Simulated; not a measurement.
# Magnetocrystalline anisotropy of BaMn2Bi2, part 2 of 2

Wanted: the anisotropy energy of BaMn2Bi2 on more than one mesh.

Plane-wave spin-polarised DFT; first run at PBEsol; each input names its own settings.

So far, kernel scale: step 3 (anisotropy on a 8×8×8 mesh) 1.02.

## (4) Anisotropy on a 14×14×14 mesh (continued)

Level of this step: PBEsol; plane-wave spin-polarised DFT, collinear, default PAW files, magnetocrystalline anisotropy from one run's states.

Force theorem, second variation; meV a cell from the first direction. Anisotropy, by row:

| x | y | z | energy (meV) | energy tetrahedra (meV) | beyond first order (meV) | spread (meV) | spread tetrahedra (meV) | on atom Ba1 (meV) | on atom Mn2 (meV) | on atom Mn3 (meV) | on atom Bi4 (meV) | on atom Bi5 (meV) |
| --- | --- | --- | --- | --- | --- | --- | --- | --- | --- | --- | --- | --- |
| 0 | 0 | 1 | 0 | 0 | 0.002736 | 0 | 0 | 0 | 0 | 0 | 0 | 0 |
| -0.7071 | 0.7071 | 0 | 1.046 | 1.187 | 0.007756 | 0.2951 | 0.3423 | -0.1646 | 0.181 | 0.181 | 0.1288 | 0.1288 |
| -1 | 0 | 0 | 1.076 | 1.224 | 0.004879 | 0.2864 | 0.3483 | -0.1648 | 0.1836 | 0.1836 | 0.1549 | 0.1549 |
| -0.5 | 0.5 | 0.7071 | 0.5256 | 0.5932 | 0.004358 | 0.2036 | 0.2226 | -0.0825 | 0.09003 | 0.09003 | 0.06703 | 0.06703 |

The directions spread over 1.08 meV a cell, the easiest of those tried, (0.00, 0.00, 1.00), lying 0° from the conventional c axis. The largest of the run's measures of uncertainty (scatter between sub-meshes where computed, gap between the sums, terms beyond first order) is 0.348 meV.

## (5) Anisotropy on a 18×18×18 mesh

Differences of this size are sensitive to the sampling, so the pass is repeated on another mesh.

input.yaml reads:

```yaml
crystal:
  lattice:
    - [-2.2462852742, 2.2462852742, 7.2781801451]
    - [2.2462852742, -2.2462852742, 7.2781801451]
    - [2.2462852742, 2.2462852742, -7.2781801451]
  atoms:
    - { symbol: Ba, position: [0.0, 0.0, 0.0] }
    - { symbol: Mn, position: [0.25, 0.75, 0.5], spin: 3.9 }
    - { symbol: Mn, position: [0.75, 0.25, 0.5], spin: -3.9 }
    - { symbol: Bi, position: [0.366788, 0.366788, 0.0] }
    - { symbol: Bi, position: [0.633212, 0.633212, 0.0] }
magnetization:
  spin_polarized: true
kpoints:
  mp_grid: { grid: [12, 12, 12] }
hamiltonian:
  xc: pbesol
scf:
  occupations: { method: fermi_dirac, width: 0.1 }
  lower_state_search: "off"
output:
  eigenstates:
    nscf_kmesh: { grid: [18, 18, 18] }
    top_band: c70
    magnetocrystalline_anisotropy: {}
checkpoint:
  read: ground.run
```

The run is started by

```sh
$ dft run input.yaml --threads 4 --pin off --max-ram 8192MiB --backend cpu --events-out ev --progress --plain --runs-dir out
```

Numbers of over 12 decimals in the logs are rounded to 6 here.

The log of the run:

```text
[...]
Crystal: 5 atoms, lattice volume = 146.897 Å³
Basis set: ecut = 420 eV, 2873 PW (Γ), FFT grids on a1+a3, a2+a3, a3
Bands: 47, of which v1, the nominal top of the filled ones, is band 35 counted from 1 (34 counted from 0)
Symmetry: 8 space group operations
[...]
k-points: 163 of 1728 (time reversal used)
[...]
SCF iter   3: F=-38084.761868 eV  HF=-38084.761868 eV  |F-HF|=5.57e-9  |Δ(HF+E_count)|=   3.18e-9  Δρ=8.08e-7 (↑8.08e-7 ↓7.67e-7)  dr2=6.67e-9  dr2_m=1.06e-11  M=0.000 μB ∫|m|=8.551 μB  ethr=3.60e-11  ⟨swp⟩=1.9  Hψ=36709  notcnv=0
SCF 1 converged in 3 iterations: F = -38084.761868 eV  dr2 = 6.67e-9
[...]
Magnetocrystalline anisotropy: 0 of 480 k-points coupled
Magnetocrystalline anisotropy: 64 of 480 k-points coupled
[...]
Magnetocrystalline anisotropy: 480 of 480 k-points coupled
SCF converged after 3 iterations
Magnetization: 0.0000 μB (35.0000 up, 35.0000 down)
Absolute magnetization: 8.5555 μB (∫|ρ↑−ρ↓|, with the PAW one-centre terms)
[...]
Per-site moments (μB) at R_I (Å): [(-8.487185047375095e-8, 1.535234), (3.888588, 1.162037), (-3.888587, 1.162037), (8.307708537125974e-9, 1.162037), (8.307709335068212e-9, 1.162037)]
Free energy (F): -38084.761868 eV
[...]
Internal energy: -38084.732794 eV  (E = F + TS)
E sigma→0 (E₀):  -38084.747331 eV
Entropy (-TS):   -0.029074 eV (-5.815 meV/atom)
Fermi energy:    10.259048 eV
[...]
--- Band table (eV; the first three rows and the last of 326) ---
  k-point 0 ↑: bands = [... 31 lower, 8.6388, 9.9368, 9.9368, 10.1829, 10.5733, 10.6990, 11.3001, 11.3087, ... 8 higher]
  k-point 1 ↑: bands = [... 31 lower, 8.5993, 9.5356, 9.6366, 10.1755, 10.7787, 10.7882, 11.3076, 11.5086, ... 8 higher]
  k-point 2 ↑: bands = [... 31 lower, 8.4460, 9.0402, 9.1817, 10.1524, 10.8103, 10.9763, 11.3259, 11.4848, ... 8 higher]
  k-point 162 ↓: bands = [... 31 lower, 8.7162, 8.7162, 9.9333, 9.9333, 10.3684, 10.4498, 11.3096, 11.4748, ... 8 higher]
```

Elapsed: 12 min, on 4 threads of Arm Neoverse V1, shared host; peak memory 3.3 GiB.

Read from the output:

```
free energy               : -38084.7619 eV
gap by band count         : 0.1554 eV
symmetry operations       : 8
final state               : antiferromagnetic
kernel scale              : 1.022
Goldstone residual        : 0.009888
uniaxial constants K1, K2 : 1.054, 0.005591 meV
K1, K2 by tetrahedra      : 1.164, 0.01652 meV
```

Force theorem, second variation; meV a cell from the first direction. Anisotropy, by row:

| x | y | z | energy (meV) | energy tetrahedra (meV) | beyond first order (meV) | spread (meV) | spread tetrahedra (meV) | on atom Ba1 (meV) | on atom Mn2 (meV) | on atom Mn3 (meV) | on atom Bi4 (meV) | on atom Bi5 (meV) |
| --- | --- | --- | --- | --- | --- | --- | --- | --- | --- | --- | --- | --- |
| 0 | 0 | 1 | 0 | 0 | 0.002735 | 0 | 0 | 0 | 0 | 0 | 0 | 0 |
| -0.7071 | 0.7071 | 0 | 1.045 | 1.162 | 0.007752 | 0.1382 | 0.2025 | -0.1643 | 0.1811 | 0.1811 | 0.1287 | 0.1287 |
| -1 | 0 | 0 | 1.075 | 1.198 | 0.004874 | 0.1378 | 0.2119 | -0.1645 | 0.1837 | 0.1837 | 0.1548 | 0.1548 |
| -0.5 | 0.5 | 0.7071 | 0.5249 | 0.5813 | 0.004354 | 0.09834 | 0.1274 | -0.08238 | 0.09004 | 0.09004 | 0.06683 | 0.06683 |

The directions spread over 1.07 meV a cell, the easiest of those tried, (0.00, 0.00, 1.00), lying 0° from the conventional c axis. The largest of the run's measures of uncertainty (scatter between sub-meshes where computed, gap between the sums, terms beyond first order) is 0.212 meV.

## (6) Convergence

| mesh | range of energies (meV a cell) | easiest, from c (°) | time |
| --- | --- | --- | --- |
| 8×8×8 | 1.07 | 0 | 3.2 min |
| 14×14×14 | 1.08 | 0 | 7.3 min |
| 18×18×18 | 1.07 | 0 | 12 min |

## (7) Outcome

```yaml
easiest_direction_tried: (0.00, 0.00, 1.00)
angle_of_the_lowest_from_c: 0°
spread_of_the_directions_energies: 1.07 meV a cell
```

On the finest mesh the easiest of the directions tried lies 0° from the c axis, and turning to the hardest one tried costs 1.07 meV a cell of 5 atoms; the run's largest measure of uncertainty is 0.212 meV. Between the last two meshes the direction of the smeared sum stays and the size goes from 1.08 to 1.07 meV.

**Limits.** The anisotropy comes from the force theorem. The anisotropy from dipole–dipole forces, which matters for large moments, is not included. The cell is a computed entry of a database, at its computed volume; whether it is the phase that this substance takes at low temperature was not checked, so the results belong to this structure alone. The program's own search for lower states was off in the run that this rests on.

[Logs and program files are shortened in this print: banners, set-up blocks, solver, clock and traceback lines can be left out without a mark of their own.]

[Logs are printed without paths, hosts, clocks, repeated set-up lines and the standing remarks that a program may print on its own settings, such as how far it seeks lower states.]

[Hosts, paths, dates, database ids (printed as entryN), source tags and the programs' standing remarks are cut or masked in the printed files.]

[Where a cell is said to come from a database of computed structures, the database is the Materials Project.]
